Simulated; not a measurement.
# MgO (Fm-3m): H_i (bond centre, by O), q = +1, part 2 of 2

One charge state (+1) of a hydrogen interstitial in MgO (Fm-3m), run in a cell of 32 host atoms with 1 H put in.

Plane-wave PAW DFT, LDA; relaxation and single points of a defect supercell at fixed charge in a uniform background.

So far: The starting structure; Relaxation, LDA.

## (3) Single point

Level of this step: plane-wave PAW DFT, LDA; single point of a charged defect supercell on the structure relaxed with LDA; PAW set soft_1.

Defect states can disperse in a cell of this size, so the energy is taken again at a 2×2×2 shifted mesh, on the relaxed structure. This run also reports how far each state near the gap is spread.

The sampling is now a 2×2×2 shifted mesh.

Contents of qp1.point/input.yaml:

```yaml
crystal:
  checkpoint: "../qp1.relax.run"
  host: checkpoint
total_charge: 1
basis:
  ecutwfc: 420
  xc_grid: 2
hamiltonian:
  xc: lda
  pseudopotentials: { kind: paw, paw: { folder: soft_1 }, xc_functional: pbe }
kpoints:
  mp_grid: { grid: [2, 2, 2], shift: [0.5, 0.5, 0.5] }
scf:
  occupations: { method: fermi_dirac, width: 0.01 }
  max_iter: 100
output:
  forces: true
  eigenvalues: true
  charged_corrections:
    epsilon: 3.24
    static_epsilon: 10.37
    defect_position: [0.375, 0.375, 0.5]
  eigenstates: { localisation: true }
  populations: true
  band_densities: [{ bands: [v1, v1] }, { bands: [c1, c1] }]
  write_density: true
  write_potential: true
  volumetric_format: npy
checkpoint:
  write: "../qp1.point.run"
  compress: false
  write_wavefunctions: false
  write_every: 100000
```

Launch:

```
> dft run input.yaml --threads 8 --pin off --max-ram 15073MiB --backend cpu --events-out ev --progress --plain --runs-dir out
```

Numbers of over 12 decimals in the logs are rounded to 6 here.

The program printed:

```text
[...]
Warning: at least one further symmetry operation maps every atom of the structure, as the run holds it, onto an atom to within 2.34e-5 (fractional), and is not used: no operation is sought that the atoms, as the run holds them, miss by more than 2.00e-5, [...]
crystal.checkpoint: the structure is that of <dir>, a `relax` run, at its step 9: its result, under lda at a charge of 1 e; 33 atoms read, 0 with a starting moment; no density is read with it (checkpoint.read); crystal.structure_sha256 for this input is
[...]
Crystal: 33 atoms, lattice volume = 288.088 Å³
Basis set: ecut = 420 eV, 5481 PW (Γ), exchange–correlation on 100×100×100 points (8 copies of the dense FFT grid, shifted against one another)
Bands: 161, of which v1, the nominal top of the filled ones, is band 128 counted from 1 (127 counted from 0)
Symmetry: 1 space group operations
[...]
k-points: 4 of 8 (time reversal used)
[...]
SCF iter   1: F=—  HF=-39387.971464 eV  |F-HF|=—  |Δ(HF+E_count)|=         —  Δρ=7.83e-2  dr2=1.10e1  ethr=3.10e-3  ⟨swp⟩=6.0  Hψ=2732  notcnv=0  defer=4
[...]
SCF iter  10: F=-39385.594981 eV  HF=-39385.594981 eV  |F-HF|=5.97e-10  |Δ(HF+E_count)|=   2.38e-8  Δρ=2.01e-6  dr2=9.35e-9  ethr=3.91e-11  ⟨swp⟩=16.5  Hψ=5275  notcnv=0
SCF 1 converged in 10 iterations: F = -39385.594981 eV  dr2 = 9.35e-9
[...]
SCF converged after 10 iterations
Free energy (F): -39385.594981 eV
[...]
Internal energy: -39385.594981 eV  (E = F + TS)
E sigma→0 (E₀):  -39385.594981 eV
Fermi energy:    11.066095 eV
[...]
--- Forces (eV/Å), atoms counted from 1 ---
  atom   1  Mg    -0.00062291    -0.00065112    -0.00092066
  atom   2  Mg    -0.00007999     0.00175002    -0.00118907
  [... 3 atoms left out ...]
  atom   6  Mg     0.00221405    -0.00197560     0.00586992
  atom   7  Mg    -0.00064846     0.01005931    -0.00059946
  [... 4 atoms left out ...]
  atom  12  Mg    -0.01061271     0.00075276    -0.00070709
  [... 2 atoms left out ...]
  atom  15  Mg     0.00247744    -0.00562936     0.00216245
  [... 2 atoms left out ...]
  atom  18  O      0.00087029     0.00184124     0.00248805
  [... 2 atoms left out ...]
  atom  21  O     -0.00152975     0.00899361    -0.00160161
  [... 1 atom left out ...]
  atom  23  O     -0.00191446    -0.00071147     0.00263455
  [... 2 atoms left out ...]
  atom  26  O     -0.00876486     0.00182634    -0.00194703
  atom  27  O      0.04961646    -0.04935072     0.04996159
  [... 5 atoms left out ...]
  atom  33  H     -0.03631279     0.03464120    -0.03489208
  max |Σ_I F_I| component: 8.13e-6 eV/Å
--- Charged-cell corrections in eV (Makov–Payne, q = +1.000 e, ε = 3.240 of the electrons, 10.370 with the ions) ---
[...]
E_corr1          = +0.971855  (monopole, q²α_M/2εL)
  F Makov-Payne    = n/a  (the rows are of the electrons' constant alone; dft place-levels tells what screens the charge)
[...]
--- Band table (eV) ---
[...]
[... further k-points left out ...]
--- Löwdin populations: 33 sites ---
  site symbol       q [e]
     0     Mg      8.4671
     1     Mg      8.4670
  [... 3 atoms left out ...]
     5     Mg      8.4519
     6     Mg      8.4591
  [... 4 atoms left out ...]
    11     Mg      8.4591
  [... 2 atoms left out ...]
    14     Mg      8.4519
  [... 2 atoms left out ...]
    17      O      7.3714
  [... 2 atoms left out ...]
    20      O      7.3479
  [... 1 atom left out ...]
    22      O      7.3714
  [... 2 atoms left out ...]
    25      O      7.3478
    26      O      7.0398
  [... 5 atoms left out ...]
    32      H      0.7351
  spilling = 0.008992 (of n_electrons = 256.000000)
--- Band densities, each state counted as filled ---
  window                                       electrons  max residual (eV)  cut levels
  bands: [v1, v1]                               2.000000             1.4e-9           1
  bands: [c1, c1]                               2.000000             7.8e-5           0
```

It took 5.3 s on 8 threads of Intel Xeon at 2.80GHz (Skylake/Cascade Lake), shared host; peak memory 1.2 GiB.

Under LDA at a 2×2×2 shifted mesh the largest force component on this structure is 0.05 eV/Å.

From eigenstates.tsv, first k-point; energies on the run's zero. The participation number counts the atoms that a state is spread over, of 33; bands count from 0.

| spin | band | energy (eV) | occupation | participation | largest share on | share |
| --- | --- | --- | --- | --- | --- | --- |
| both | 122 | 7.802 | 2.00 | 14.4 | O18 | 0.09 |
| both | 123 | 7.845 | 2.00 | 15.4 | O30 | 0.09 |
| both | 124 | 7.845 | 2.00 | 15.4 | O21 | 0.08 |
| both | 125 | 7.884 | 2.00 | 16.2 | O18 | 0.08 |
| both | 126 | 7.898 | 2.00 | 14.8 | O26 | 0.11 |
| both | 127 | 7.898 | 2.00 | 14.8 | O21 | 0.12 |
| both | 128 | 14.663 | 0.00 | 11.6 | H33 | 0.22 |
| both | 129 | 15.524 | 0.00 | 31.0 | O29 | 0.05 |
| both | 130 | 15.539 | 0.00 | 28.6 | O25 | 0.06 |
| both | 131 | 15.539 | 0.00 | 28.6 | O19 | 0.05 |
| both | 132 | 16.675 | 0.00 | 17.9 | H33 | 0.16 |

Under LDA at the first k-point of a 2×2×2 shifted mesh, the highest filled state is spread over 15 of 33 atoms, and the lowest empty one, 6.77 eV above it, is spread over 12 of 33 atoms.

Löwdin populations of the atoms near the centre, and their excess over far atoms of the same element, which can also hold differences between inequivalent host sites (the log counts sites from 0):

| atom | distance from the centre (Å) | electrons | excess |
| --- | --- | --- | --- |
| H33 | 0.94 | 0.735 | - |
| O27 | 1.02 | 7.040 | -0.334 |
| Mg6 | 1.22 | 8.452 | -0.014 |
| O26 | 2.26 | 7.348 | -0.026 |
| O21 | 2.27 | 7.348 | -0.026 |
| O23 | 2.34 | 7.371 | -0.003 |
| O18 | 2.34 | 7.371 | -0.003 |
| Mg12 | 2.36 | 8.459 | -0.007 |

Smooth density of the highest filled band in the ab plane at fractional z = 0.500, through the centre, with atoms of Mg and O and H within 0.45 Å of it.

Values in Å⁻³, 10 rows by 16 columns, each cell a mean:
```
0.03 0.01 0.00 0.00 0.00 0.00 0.00 0.00 0.00 0.00 0.00 0.00 0.00 0.00 0.02 0.04
0.00 0.00 0.00 0.01 0.03 0.03 0.01 0.00 0.00 0.00 0.00 0.00 0.00 0.00 0.00 0.00
0.00 0.00 0.03 0.11 0.11 0.05 0.01 0.00 0.00 0.00 0.00 0.00 0.00 0.00 0.00 0.00
0.00 0.00 0.01 0.01 0.00 0.00 0.00 0.00 0.00 0.00 0.00 0.00 0.00 0.00 0.00 0.00
0.00 0.00 0.00 0.00 0.00 0.00 0.00 0.01 0.01 0.01 0.00 0.00 0.00 0.00 0.00 0.00
0.00 0.00 0.00 0.00 0.00 0.00 0.00 0.01 0.01 0.00 0.00 0.00 0.00 0.00 0.00 0.00
0.00 0.00 0.00 0.00 0.00 0.00 0.00 0.00 0.00 0.00 0.01 0.01 0.04 0.04 0.01 0.00
0.00 0.00 0.00 0.00 0.00 0.00 0.00 0.00 0.00 0.01 0.05 0.14 0.12 0.04 0.01 0.00
0.00 0.00 0.00 0.00 0.00 0.00 0.00 0.00 0.00 0.00 0.02 0.01 0.00 0.00 0.00 0.00
0.07 0.04 0.01 0.00 0.00 0.00 0.00 0.00 0.00 0.00 0.00 0.00 0.00 0.00 0.02 0.06
```
Columns run along a (7.2 Å), rows up along b (7.2 Å). Atoms in or near the plane, at fractional coordinates: Mg at (0.00, 0.50), Mg at (0.22, 0.24), Mg at (0.50, 0.00), Mg at (0.75, 0.75), O at (0.99, 0.00), O at (0.25, 0.75), O at (0.50, 0.50), O at (0.74, 0.26), H at (0.50, 0.36).

Smooth density of the lowest empty band in the ab plane at fractional z = 0.500, through the centre, with atoms of Mg and O and H within 0.45 Å of it.

Ten steps, logarithmic in the rise over the least value, from '0' (0.00 Å⁻³) to '9' (0.40 Å⁻³), each cell a mean:
```
42012111011011111035
10111100000111110012
01111110011111100000
11113541022222111011
11125651233332121111
11014531344442111111
11001113444432211111
00000123333211221111
10011232235521221100
10112221489721221100
00111210598523210000
11111221356653110011
21111134578752452122
21112135677634863222
21122135565415752232
10001133444203312222
00001122222100012220
43001111110001122102
64011111011011121025
```
Columns run along a (7.2 Å), rows up along b (7.2 Å). Atoms in or near the plane, at fractional coordinates: Mg at (0.00, 0.50), Mg at (0.22, 0.24), Mg at (0.50, 0.00), Mg at (0.75, 0.75), O at (0.99, 0.00), O at (0.25, 0.75), O at (0.50, 0.50), O at (0.74, 0.26), H at (0.50, 0.36).

Electrostatic potential energy in the ab plane at fractional z = 0.500, through the centre, with atoms of Mg and O and H within 0.45 Å of it. With pseudopotentials it is smooth inside the atoms' cores, unlike the true potential.

Ten even steps from '0' (-70 eV) to '9' (12 eV), each cell a mean:
```
57999998401599999964
89999999756899999987
99999889999999866899
99996569999998312799
99974359999995002799
99975589999996126999
99998999999998779999
56899999987899999997
02799999854589999972
03899999743599999840
37999999754799999852
89999999865899999987
99986578866899767999
99840058989997446999
99710169999996447999
99732589999998779999
99988999998899999999
56999999852379999997
45999999500279999974
```
Columns run along a (7.2 Å; values clipped at the 3rd and 97th percentile), rows up along b (7.2 Å). Atoms in or near the plane, at fractional coordinates: Mg at (0.00, 0.50), Mg at (0.22, 0.24), Mg at (0.50, 0.00), Mg at (0.75, 0.75), O at (0.99, 0.00), O at (0.25, 0.75), O at (0.50, 0.50), O at (0.74, 0.26), H at (0.50, 0.36).

## (4) A series in k-mesh

Contents of qp1.s0/input.yaml:

```yaml
crystal:
  checkpoint: "../qp1.relax.run"
  host: checkpoint
total_charge: 1
basis:
  ecutwfc: 420
  xc_grid: 2
hamiltonian:
  xc: lda
  pseudopotentials: { kind: paw, paw: { folder: soft_1 }, xc_functional: pbe }
kpoints:
  mp_grid: { grid: [1, 1, 1] }
scf:
  occupations: { method: fixed }
  max_iter: 100
output:
  forces: true
  eigenvalues: true
  charged_corrections:
    epsilon: 3.24
    static_epsilon: 10.37
    defect_position: [0.375, 0.375, 0.5]
checkpoint:
  write: "../qp1.s0.run"
  compress: false
  write_wavefunctions: false
  write_every: 100000
```

Single points on the same structure, on Intel Xeon at 2.80GHz (Skylake/Cascade Lake), shared host:

| setting | threads | energy less the last (eV) | largest force (eV/Å) | SCF cycles | time | peak memory (GiB) |
| --- | --- | --- | --- | --- | --- | --- |
| 1x1x1 Gamma | 8 | 0.5543 | 0.005 | 10 | 1.6 s | 0.48 |
| 1x1x1 quarter point | 8 | 0.1123 | 0.028 | 8 | 2 s | 0.59 |
| 1x1x1 zone corner | 8 | 0.0866 | 0.018 | 10 | 1.4 s | 0.56 |
| 2x2x2 Gamma | 8 | 0.0099 | 0.048 | 8 | 3.6 s | 1.7 |
| 3x3x3 Gamma | 8 | 0.0000 | 0.049 | 10 | 11 s | 2.0 |

From the caveats of place-levels on the LDA run of this state at a 2×2×2 shifted mesh, each cut to its opening words:

- charge +1: it parts from the run at its places by a charge that spreads by about 1.8 Å along one vector (1 Å or more is wide), by its potential at epsilon 3.24, taken for [...]
- charge +1: its alignment with the host at atomic sites is doubtful: the mean over the far sites moves by +0.1150 eV from their farther parts to their nearer, more than [...]
- charge +1: the far atoms show a dipole or second moment of the defect's charge, for which the correction takes or leaves out 0.139 eV: further moments aren't read, and [...]
- charge +1: its displacements don't fall off away from the defect: farther atoms stand 0.032 Å off the host's places

## (5) Outcome

- charge: +1
- total moment: none, the run has no spin polarisation
- energy gained in the first finished relaxation of this state as set up: 6.09 eV, from the start as set up
- largest displacement from the places given at the start: 0.92 Å
- neighbours of H33: O 0.99, Mg 1.89, Mg 1.89, Mg 1.89, O 2.13, O 2.13, O 2.13 Å
- highest filled state at the first k-point: spread over 15 of 33 atoms
- lowest empty state at the first k-point: 6.77 eV above it, spread over 12 of 33 atoms

What this shows: At charge +1 the cell relaxes by 6.09 eV from its start (a figure that depends in part on that start) in its first finished relaxation; after the last one (LDA) atoms stand up to 0.92 Å from the places given at the start; at the first k-point the highest filled state is spread over 15 of 33 atoms and the lowest empty one lies 6.77 eV above it. place-levels (LDA) holds charge +1 at 0 μB, and puts (+1/0) at 5.03 eV (with band filling) (no change of the lowest state) above the valence top, with a gap of 5.03 eV. The energy fell by 6.091 eV from the randomly displaced start; against the sites as typed, H33 ends farthest off, by 0.92 Å, once the mean shift is taken out. H33 ends 0.94 Å from where it was put, so the defect's name tells the start alone. Against a neutral run at the same places, place-levels reads the difference in charge as wide (1.80 Å where it is widest against the cell, wide from 1.02 Å); the carrier so read can be that of either run. Limits: the images are only 7.2 Å apart; LDA makes the gap too small and tends to spread out bound carriers.

[Logs are printed without paths, hosts, clocks, repeated set-up lines and the standing remarks that a program may print on its own settings, such as how far it seeks lower states.]

[Hosts, paths, dates, database ids (printed as entryN), source tags and the programs' standing remarks are cut or masked in the printed files.]

[A defect's name tells the site on which it was built; relaxed atoms can leave that site.]

[For some hosts the program warned that the k-mesh of the response run may be too coarse for force constants and the static dielectric constant; such warnings are not shown here.]
